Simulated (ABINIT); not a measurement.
An input for ABINIT 10.8.3 (HCl (Imm2)):

```
acell 3*1.0 Angstrom
rprim 
  -2.125369000000 2.874181000000 2.171904000000
  2.125369000000 -2.874181000000 2.171904000000
  2.125369000000 2.874181000000 -2.171904000000
ntypat 2
znucl 1 17
natom 2
typat 1 2
xred 
  0.686524000000 0.686524000000 0.000000000000
  0.981476000000 0.981476000000 0.000000000000
pp_dirpath "pseudos"
pseudos "H.upf, Cl.upf"
ecut 31
ngkpt 4 4 4
nshiftk 1
shiftk 0 0 0
kptopt 1
chksymbreak 0
istwfk *1
occopt 1
irdwfk 1
optdriver 3
nband 44
ecuteps 4
inclvkb 2
awtr 1
symchi 1
indata_prefix "in"
outdata_prefix "out"
tmpdata_prefix "tmp"
```

```sh
OMP_NUM_THREADS=1 mpirun -n 8 abinit run.abi > log
```

**Question.** Estimate wall time and host memory on 8 MPI ranks of Arm Neoverse N1, shared host.

It took 2 min; on shared hardware allow 59 s to 3.9 min. Peak host memory was 2.6 GiB.

[Paths, hosts, dates, memory and timing lines, banners, echoed tables and standing remarks are left out of the program output.]

[Logs are printed without paths, hosts, clocks, repeated set-up lines and the standing remarks that a program may print on its own settings, such as how far it seeks lower states.]

[Runs of the session that timed out or met a known fault of the program may be left out.]

[Hosts, paths, dates, database ids (printed as entryN), source tags and the programs' standing remarks are cut or masked in the printed files.]

[G0W0 gaps are taken among the corrected bands and points alone; a level outside them can change the order at an edge.]

[Where the unnamed code stands beside ABINIT at settings called matched, ABINIT's density can come from a denser mesh and the files from another edition; pairs whose starting gaps differed by over 0.03 eV were left out, so agreement reads better than it is.]
